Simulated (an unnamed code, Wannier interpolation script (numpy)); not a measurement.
# YHg: cost and accuracy of the Hall conductivities

Aim: repeat the whole chain for YHg with tighter settings, and see what each step buys.

Program: the unnamed code. Level of theory: PBE, plane waves, spinors with spin–orbit coupling; Wannier interpolation. Results are calculated unless marked as measured.

## 1. The structure

The structure is cubic, space group Pm-3m (No. 221). Conventional cell: a = 3.680 Å, b = 3.680 Å, c = 3.680 Å, α = 90.00°, β = 90.00°, γ = 90.00°. Nearest to Y lie 8 Hg at 3.19 Å. Nearest to Hg lie 8 Y at 3.19 Å. Farther neighbours are not listed.

The cell is taken from the Crystallography Open Database. 

## 2. Self-consistent run, the unnamed code

A spin Hall current needs spin–orbit coupling here, so the states are spinors from the start. The run fixes the density and the energy scale for the windows of the Wannier step. A path through the zone is solved too, as a test for the model.

The input, input.yaml:

```yaml
crystal:
  lattice:
    - [3.68, 0.0, 0.0]
    - [0.0, 3.68, 0.0]
    - [0.0, 0.0, 3.68]
  atoms:
    - { symbol: "Y", position: [0.5, 0.5, 0.5] }
    - { symbol: Hg, position: [0.0, 0.0, 0.0] }
kpoints:
  mp_grid: { grid: [5, 5, 5] }
  band_path:
    path:
      - [0.0, 0.0, 0.0]
      - [0.0, 0.5, 0.0]
      - [0.5, 0.5, 0.0]
      - [0.0, 0.0, 0.0]
      - [0.5, 0.5, 0.5]
      - [0.0, 0.5, 0.0]
    npoints: 15
scf:
  occupations: { method: fermi_dirac, width: 0.05 }
  n_extra_bands: 23
  max_iter: 120
hamiltonian:
  xc: pbe
magnetization:
  noncollinear: true
  spin_orbit: true
output:
  write_bands: true
  eigenvalues: true
checkpoint:
  write: ck
```

The run is started by

```
> dft run input.yaml --threads 2 --pin off --max-ram 5120MiB --backend cpu --events-out ev --progress --plain --runs-dir out
```

Numbers of over 12 decimals in the logs are rounded to 6 here.

Output:

```text
scf.n_extra_bands = 23 over 31 filled bands (N_el = 31.0): the run solves 54 bands
Engine: dft, aarch64-unknown-linux-gnu
Pseudopotentials: kind: paw_fr
Pseudopotential: Y, paw_fr, valence charge 11, recommended cutoff 420 eV (normal), Y.paw#standard-fr
Pseudopotential: Hg, paw_fr, valence charge 20, recommended cutoff 420 eV (normal), Hg.paw#standard-fr
Functional definition: PBE
[...]
k-point 0: bands = [... 27 lower, 7.4776, 14.2327, 14.2327, 14.2327, 14.2327, 17.3053, 17.3053, 17.7388, ... 19 higher]
  k-point 1: bands = [... 27 lower, 7.4591, 13.6602, 13.6602, 14.1431, 14.1431, 15.8946, 15.8946, 16.3191, ... 19 higher]
  k-point 2: bands = [... 27 lower, 8.3271, 11.1700, 11.1700, 13.9898, 13.9898, 14.9371, 14.9371, 15.2665, ... 19 higher]
  k-point 9: bands = [... 27 lower, 10.1753, 12.0720, 12.0720, 12.5445, 12.5445, 14.4188, 14.4188, 17.4216, ... 19 higher]
[key lines of the parts left out:]
SCF converged after 9 iterations
Magnetization: |M| = 0.0000 μB,  M = (+0.0000, +0.0000, +0.0000) μB
Free energy (F): -17704.589934 eV
Fermi energy:    13.959400 eV
```

Elapsed: 17 s, on 2 threads of Arm Neoverse V1, shared host; peak memory 0.49 GiB; 34 s of CPU time.

This step gave:

- Fermi energy: 13.96 eV

The run, held to time reversal, converged; its Fermi energy lies at 13.96 eV on this program's zero.

## 3. Wannier functions

Hall sums need up to millions of k-points, far too many to solve directly. Wannier functions carry the Hamiltonian from a coarse mesh to any point. States in the frozen window are kept exactly on the mesh, and the wide outer window gives the s and p orbitals states to project on.

Trial orbitals: Y 5s, Y 5p, Y 4d, Hg 6s, Hg 6p and Hg 5d (36 spinor functions). The windows are counted from the Fermi energy of the run before: outer to 29.2 eV above it, frozen to 2.0 eV.

input.yaml, the sections that differ from step 2:

```yaml
kpoints:
  mp_grid: { grid: [5, 5, 5] }
checkpoint:
  read: ck
output:
  wannier:
    kmesh: [3, 3, 3]
    projections:
      - { species: "Y", l: s, shell: 5 }
      - { species: "Y", l: p, shell: 5 }
      - { species: "Y", l: d, shell: 4 }
      - { species: Hg, l: s, shell: 6 }
      - { species: Hg, l: p, shell: 6 }
      - { species: Hg, l: d, shell: 5 }
    seedname: w
    disentanglement: { window: [5.24, 43.12], frozen_window: [5.24, 15.96] }
# crystal, scf, hamiltonian, magnetization: as in step 2
```

Output:

```text
Y: the file doesn't list 5p, so it is added from the neutral free atom; the dataset's partial waves leave at most 1.2e-3 of an orbital's norm unspanned inside its sphere
Hg: the file doesn't list 6p, so it is added from the neutral free atom; the dataset's partial waves leave at most 1.8e-3 of an orbital's norm unspanned inside its sphere
[...]
Crystal: 2 atoms, lattice volume = 49.836 Å³
[...]
k-point 0: bands = [... 27 lower, 7.4776, 14.2327, 14.2327, 14.2327, 14.2327, 17.3053, 17.3053, 17.7388, ... 19 higher]
  k-point 1: bands = [... 27 lower, 7.4591, 13.6602, 13.6602, 14.1431, 14.1431, 15.8946, 15.8946, 16.3191, ... 19 higher]
  k-point 2: bands = [... 27 lower, 8.3271, 11.1700, 11.1700, 13.9898, 13.9898, 14.9371, 14.9371, 15.2665, ... 19 higher]
  k-point 9: bands = [... 27 lower, 10.1753, 12.0720, 12.0720, 12.5445, 12.5445, 14.4188, 14.4188, 17.4216, ... 19 higher]
[key lines of the parts left out:]
SCF converged after 2 iterations
Magnetization: |M| = 0.0000 μB,  M = (+0.0000, +0.0000, +0.0000) μB
Free energy (F): -17704.589934 eV
Fermi energy:    13.959400 eV
```

It took 17 s on 2 threads; peak memory 0.53 GiB; 33 s of CPU time.

The run wrote the overlaps, projections and energies for the next step.

## 4. Interpolation on dense meshes

The spin Berry curvature peaks sharply where spin–orbit coupling splits states near the Fermi energy, so the sum is repeated on finer meshes, and a temperature smooths the occupation step.

A script picks the subspace from the projections, lowers the spread by a short descent, and takes spin and orbital operators from the orthonormalised projections. Pairs of states closer than 0.02 eV are damped in the spin and orbital sums (the key broadening serves the optics alone). Meshes are rounded to multiples of the Wannier mesh, and the results are averaged over the point group, which imposes its zeros and equalities. The tops of the windows are set anew from the energies on the Wannier mesh. 

The input, berry.in:

```
seed = w
model = projections
fermi_energy = 13.95940
temperature = 100
threads = 2
electrons = 15
meshes = 21 21 21  45 45 45  69 69 69
reduce_mesh = true
outer_window = 5.24 42.27
frozen_window = 5.24 15.96
subspace_iterations = 15
spread_steps = 150
start = atomic
broadening = 0.05
bands_file = bands.tsv
path = 0 0 0  0 0.5 0  0.5 0.5 0  0 0 0  0.5 0.5 0.5  0 0.5 0
check_window = 1.5
```

The run is started by

```
> python berry.py berry.in
```

Output:

```text
Wannier interpolation of Berry-phase quantities

 bands 86, functions 36, k-points 27 (3 3 3), neighbours 6
 states in the outer window: 66 to 68; frozen: 16 to 20
 subspace: Omega_I = 34.7682 A^2 after 15 iterations; least singular value of the projections 8.85e-02; spread descent 36 steps; share on the trial orbitals 0.9851
 total spread 55.4170 A^2
   n      centre (A)                     spread (A^2)
   1    1.8402    1.8397    1.8400     2.0293
   2    1.8398    1.8403    1.8400     2.0293
   3    1.8400    1.8400    1.8398     2.4727
   4    1.8400    1.8400    1.8401     2.4727
   5    1.8397    1.8400    1.8400     2.4749
   6    1.8403    1.8400    1.8400     2.4749
[...]
sums are averaged over 96 operations of the point group (48 with time reversal)
 Fermi level of the model for 15 electrons at 100 K: 14.0782 eV (+119 meV from the typed one)

 bands on the path within 1.5 eV of the Fermi level: miss against the run's own, r.m.s. 214.8 meV, largest 1070 meV (686 levels)
 model ready after 6 s

 anomalous Hall conductivity at the Fermi level (S/cm)
   mesh            T = 0: yz          zx          xy    |  T: yz          zx          xy       seconds   points summed
   21   21   21          0.0         0.0         0.0  |         0.0         0.0         0.0      13.6      9261
   45   45   45          0.0         0.0         0.0  |         0.0         0.0         0.0       4.9      3240
   69   69   69          0.0         0.0         0.0  |         0.0         0.0         0.0      14.5      9828
 mesh 21 21 21: spin Hall z:xy x:yz y:zx     348.5     348.5     348.5; orbital    1820.0    1820.0    1820.0; Nernst   0.000   0.000   0.000
 mesh 45 45 45: spin Hall z:xy x:yz y:zx     341.2     341.2     341.2; orbital    1828.3    1828.3    1828.3; Nernst   0.000   0.000   0.000
 mesh 69 69 69: spin Hall z:xy x:yz y:zx     343.2     343.2     343.2; orbital    1832.3    1832.3    1832.3; Nernst   0.000   0.000   0.000
 largest part removed by the averaging on the shifted mesh 21 21 21 (noise of model and mesh): ahc 0, shc 8, ohc 50

 at the Fermi level, T = 100 K: states below 15.004, density of states 2.235 /eV a cell
[...]
plasma energies xx yy zz (eV):    4.786    4.786    4.786
[...]
spin Hall conductivity ((hbar/e) S/cm); rows current, columns field
   x         0.0        0.0        0.0
             0.0        0.0      343.2
             0.0     -343.2        0.0
   y         0.0        0.0     -343.2
             0.0        0.0        0.0
           343.2        0.0        0.0
   z         0.0      343.2        0.0
          -343.2        0.0        0.0
             0.0        0.0        0.0
 orbital (atom-centred) Hall conductivity ((hbar/e) S/cm); rows current, columns field
   x         0.0        0.0        0.0
             0.0        0.0     1832.3
             0.0    -1832.3        0.0
   y         0.0        0.0    -1832.3
             0.0        0.0        0.0
          1832.3        0.0        0.0
   z         0.0     1832.3        0.0
         -1832.3        0.0        0.0
             0.0        0.0        0.0
[...]
done after 39 s
```

It took 39 s on 2 threads; peak memory 0.24 GiB.

The model misses the run's bands near the Fermi energy by more than 50 meV r.m.s. or 400 meV, so its sums are not taken as properties.

Numbers from this step:

```yaml
least_singular_value_of_the_projections: 0.08850
miss_along_the_path_near_the_fermi_energy_r_m_s: 0.2148 eV
miss_along_the_path_near_the_fermi_energy_largest: 1.070 eV
```

## 5. Self-consistent run, the unnamed code

The chain is run anew with the self-consistent mesh, the Wannier mesh and the top of the frozen window raised together, so their effects aren't told apart.

input.yaml, the sections that differ from step 3:

```yaml
kpoints:
  mp_grid: { grid: [6, 6, 6] }
  band_path:
    path:
      - [0.0, 0.0, 0.0]
      - [0.0, 0.5, 0.0]
      - [0.5, 0.5, 0.0]
      - [0.0, 0.0, 0.0]
      - [0.5, 0.5, 0.5]
      - [0.0, 0.5, 0.0]
    npoints: 15
output:
  write_bands: true
  eigenvalues: true
checkpoint:
  write: ck
# crystal, scf, hamiltonian, magnetization: as in step 3
```

The run is started by

```
> dft run input.yaml --threads 2 --pin off --max-ram 5120MiB --backend cpu --events-out ev --progress --plain --runs-dir out
```

Output:

```text
[...]
Crystal: 2 atoms, lattice volume = 49.836 Å³
Basis set: ecut = 420 eV, 949 PW (Γ)
Bands: 54, of which v1, the nominal top of the filled ones, is band 31 counted from 1 (30 counted from 0)
Symmetry: 48 space group operations + 48 with time reversal
[...]
k-points: 20 of 216
Projection manifold: j_resolved (fully-relativistic pseudo-atomic orbitals)
[...]
k-point 0: bands = [... 27 lower, 7.4932, 14.2108, 14.2108, 14.2108, 14.2108, 17.3103, 17.3103, 17.7036, ... 19 higher]
  k-point 1: bands = [... 27 lower, 7.4794, 13.8938, 13.8938, 14.1458, 14.1458, 16.0968, 16.0968, 16.5584, ... 19 higher]
  k-point 2: bands = [... 27 lower, 7.7472, 12.0631, 12.0631, 14.0097, 14.0097, 15.1495, 15.1495, 15.4873, ... 19 higher]
  k-point 19: bands = [... 27 lower, 11.4695, 12.0816, 12.0816, 12.1362, 12.1362, 12.1362, 12.1362, 18.8112, ... 19 higher]
[key lines of the parts left out:]
SCF converged after 8 iterations
Magnetization: |M| = 0.0000 μB,  M = (+0.0000, +0.0000, +0.0000) μB
Free energy (F): -17704.641878 eV
Fermi energy:    13.971763 eV
```

It took 19 s on 2 threads; peak memory 0.49 GiB.

Numbers from this step:

| Item | Value |
| --- | --- |
| Fermi energy | 13.97 eV |

The run, held to time reversal, converged; its Fermi energy lies at 13.97 eV on this program's zero.

Against the run before, the free energy moves by -26 meV an atom.

## 6. The Wannier set

The Wannier step is made anew for this run.

Trial orbitals: Y 5s, Y 5p, Y 4d, Hg 6s, Hg 6p and Hg 5d (36 spinor functions). The windows are counted from the Fermi energy of the run before: outer to 29.2 eV above it, frozen to 3.0 eV.

input.yaml, the sections that differ from step 5:

```yaml
kpoints:
  mp_grid: { grid: [6, 6, 6] }
checkpoint:
  read: ck
output:
  wannier:
    kmesh: [4, 4, 4]
    projections:
      - { species: "Y", l: s, shell: 5 }
      - { species: "Y", l: p, shell: 5 }
      - { species: "Y", l: d, shell: 4 }
      - { species: Hg, l: s, shell: 6 }
      - { species: Hg, l: p, shell: 6 }
      - { species: Hg, l: d, shell: 5 }
    seedname: w
    disentanglement: { window: [5.25, 43.13], frozen_window: [5.25, 16.97] }
# crystal, scf, hamiltonian, magnetization: as in step 5
```

Output:

```text
[...]
Crystal: 2 atoms, lattice volume = 49.836 Å³
Basis set: ecut = 420 eV, 949 PW (Γ)
Bands: 54, of which v1, the nominal top of the filled ones, is band 31 counted from 1 (30 counted from 0)
Symmetry: 48 space group operations + 48 with time reversal
[...]
k-points: 20 of 216
Projection manifold: j_resolved (fully-relativistic pseudo-atomic orbitals)
[...]
k-point 0: bands = [... 27 lower, 7.4932, 14.2108, 14.2108, 14.2108, 14.2108, 17.3103, 17.3103, 17.7036, ... 19 higher]
  k-point 1: bands = [... 27 lower, 7.4794, 13.8938, 13.8938, 14.1458, 14.1458, 16.0968, 16.0968, 16.5584, ... 19 higher]
  k-point 2: bands = [... 27 lower, 7.7472, 12.0631, 12.0631, 14.0097, 14.0097, 15.1495, 15.1495, 15.4873, ... 19 higher]
  k-point 19: bands = [... 27 lower, 11.4695, 12.0816, 12.0816, 12.1362, 12.1362, 12.1362, 12.1362, 18.8111, ... 19 higher]
[key lines of the parts left out:]
SCF converged after 2 iterations
Magnetization: |M| = 0.0000 μB,  M = (+0.0000, +0.0000, +0.0000) μB
Free energy (F): -17704.641878 eV
Fermi energy:    13.971759 eV
```

Wall time 35 s (2 threads); peak memory 0.74 GiB.

The run warns that some states missed the solver's threshold; the test on the path below shows whether that reached the model.

The run wrote the overlaps, projections and energies for the next step.

## 7. Interpolation on dense meshes

The script again builds its own model from the overlaps and sums it.

The input, berry.in:

```
seed = w
model = projections
fermi_energy = 13.97176
temperature = 100
threads = 2
electrons = 15
meshes = 20 20 20  44 44 44  68 68 68
reduce_mesh = true
outer_window = 5.25 41.90
frozen_window = 5.25 16.97
subspace_iterations = 15
spread_steps = 150
start = atomic
broadening = 0.1
bands_file = bands.tsv
path = 0 0 0  0 0.5 0  0.5 0.5 0  0 0 0  0.5 0.5 0.5  0 0.5 0
check_window = 1.5
```

The run is started by

```
> python berry.py berry.in
```

Output:

```text
Wannier interpolation of Berry-phase quantities

 bands 88, functions 36, k-points 64 (4 4 4), neighbours 6
 states in the outer window: 62 to 70; frozen: 16 to 22
 subspace: Omega_I = 37.9089 A^2 after 15 iterations; least singular value of the projections 8.97e-02; spread descent 150 steps; share on the trial orbitals 0.9887
 total spread 46.4902 A^2
   n      centre (A)                     spread (A^2)
   1    2.8227    1.8400    1.8399     1.6037
   2    0.8575    1.8399    1.8400     1.6037
   3    1.8400    1.8400    2.8225     1.6038
   4    1.8400    1.8400    0.8575     1.6039
   5    0.8574    1.8397    1.8400     1.6037
   6    2.8226    1.8405    1.8400     1.6038
[...]
sums are averaged over 96 operations of the point group (48 with time reversal)
 Fermi level of the model for 15 electrons at 100 K: 13.9293 eV (-43 meV from the typed one)

 bands on the path within 1.5 eV of the Fermi level: miss against the run's own, r.m.s. 25.0 meV, largest 83 meV (716 levels)
 model ready after 18 s

 anomalous Hall conductivity at the Fermi level (S/cm)
   mesh            T = 0: yz          zx          xy    |  T: yz          zx          xy       seconds   points summed
   20   20   20          0.0         0.0         0.0  |         0.0         0.0         0.0      11.1      8000
   44   44   44          0.0         0.0         0.0  |         0.0         0.0         0.0       5.1      3584
   68   68   68          0.0         0.0         0.0  |         0.0         0.0         0.0      14.5     10560
 mesh 20 20 20: spin Hall z:xy x:yz y:zx     314.8     314.8     314.8; orbital    1548.8    1548.8    1548.8; Nernst   0.000   0.000   0.000
 mesh 44 44 44: spin Hall z:xy x:yz y:zx     327.7     327.7     327.7; orbital    1548.0    1548.0    1548.0; Nernst   0.000   0.000   0.000
 mesh 68 68 68: spin Hall z:xy x:yz y:zx     324.1     324.1     324.1; orbital    1553.5    1553.5    1553.5; Nernst   0.000   0.000   0.000
 largest part removed by the averaging on the shifted mesh 20 20 20 (noise of model and mesh): ahc 0, shc 19, ohc 32

 at the Fermi level, T = 100 K: states below 14.998, density of states 1.833 /eV a cell
[...]
plasma energies xx yy zz (eV):    4.118    4.118    4.118
[...]
spin Hall conductivity ((hbar/e) S/cm); rows current, columns field
   x         0.0        0.0        0.0
             0.0        0.0      324.1
             0.0     -324.1        0.0
   y         0.0        0.0     -324.1
             0.0        0.0        0.0
           324.1        0.0        0.0
   z         0.0      324.1        0.0
          -324.1        0.0        0.0
             0.0        0.0        0.0
 orbital (atom-centred) Hall conductivity ((hbar/e) S/cm); rows current, columns field
   x         0.0        0.0        0.0
             0.0        0.0     1553.5
             0.0    -1553.5        0.0
   y         0.0        0.0    -1553.5
             0.0        0.0        0.0
          1553.5        0.0        0.0
   z         0.0     1553.5        0.0
         -1553.5        0.0        0.0
             0.0        0.0        0.0
[...]
done after 48 s
```

Run time: 49 s. Hardware: 2 threads; peak memory 0.33 GiB.

Counting electrons on the dense mesh moves the Fermi energy by -43 meV from the typed one; the mesh and smearing of the self-consistent run and the miss of the model all enter. All sums of the script use the moved value.

The model follows the run's bands within 1.5 eV of the Fermi energy to 25 meV r.m.s. and 83 meV at worst, inside the 50 and 400 meV that were set as limits.

On the meshes from coarse to fine the spin Hall component z:xy at 100 K reads 315, 328 and 324 (hbar/e) S/cm. The last step changes it by about 1 %, so at the Fermi energy the sum has settled for this model.

## 8. Self-consistent run, the unnamed code

The chain is run anew with the self-consistent mesh, the Wannier mesh and the top of the frozen window raised together, so their effects aren't told apart.

input.yaml, the sections that differ from step 6:

```yaml
kpoints:
  mp_grid: { grid: [7, 7, 7] }
  band_path:
    path:
      - [0.0, 0.0, 0.0]
      - [0.0, 0.5, 0.0]
      - [0.5, 0.5, 0.0]
      - [0.0, 0.0, 0.0]
      - [0.5, 0.5, 0.5]
      - [0.0, 0.5, 0.0]
    npoints: 15
output:
  write_bands: true
  eigenvalues: true
checkpoint:
  write: ck
# crystal, scf, hamiltonian, magnetization: as in step 6
```

The run is started by

```
> dft run input.yaml --threads 2 --pin off --max-ram 5120MiB --backend cpu --events-out ev --progress --plain --runs-dir out
```

Output:

```text
[...]
Crystal: 2 atoms, lattice volume = 49.836 Å³
Basis set: ecut = 420 eV, 949 PW (Γ)
Bands: 54, of which v1, the nominal top of the filled ones, is band 31 counted from 1 (30 counted from 0)
Symmetry: 48 space group operations + 48 with time reversal
[...]
k-points: 20 of 343
Projection manifold: j_resolved (fully-relativistic pseudo-atomic orbitals)
[...]
k-point 0: bands = [... 27 lower, 7.5274, 14.2046, 14.2046, 14.2046, 14.2046, 17.3202, 17.3202, 17.6757, ... 19 higher]
  k-point 1: bands = [... 27 lower, 7.5167, 14.0136, 14.0136, 14.1554, 14.1554, 16.2561, 16.2561, 16.7382, ... 19 higher]
  k-point 2: bands = [... 27 lower, 7.4988, 12.7037, 12.7037, 14.0404, 14.0404, 15.3631, 15.3631, 15.7127, ... 19 higher]
  k-point 19: bands = [... 27 lower, 10.6314, 11.8876, 11.8876, 12.3430, 12.3430, 13.7316, 13.7316, 17.8303, ... 19 higher]
[key lines of the parts left out:]
SCF converged after 8 iterations
Magnetization: |M| = 0.0000 μB,  M = (+0.0000, +0.0000, +0.0000) μB
Free energy (F): -17704.642029 eV
Fermi energy:    13.908891 eV
```

The job ended after 19 s (2 threads; peak memory 0.49 GiB; 38 s of CPU time).

This step gave:

| Quantity | Value |
| --- | --- |
| Fermi energy | 13.91 eV |

The run, held to time reversal, converged; its Fermi energy lies at 13.91 eV on this program's zero.

Against the run before, the free energy moves by -0.075 meV an atom.

(Continued in part 2 of 2.)

[Logs and program files are shortened in this print: banners, set-up blocks, solver, clock and traceback lines can be left out without a mark of their own.]

[Logs are printed without paths, hosts, clocks, repeated set-up lines and the standing remarks that a program may print on its own settings, such as how far it seeks lower states.]

[Hosts, paths, dates, database ids (printed as entryN), source tags and the programs' standing remarks are cut or masked in the printed files.]

[Where a cell is said to come from a database of computed structures, the database is the Materials Project.]

[Lattice constants of own cells that a recipe calls measured were typed without a cited source.]
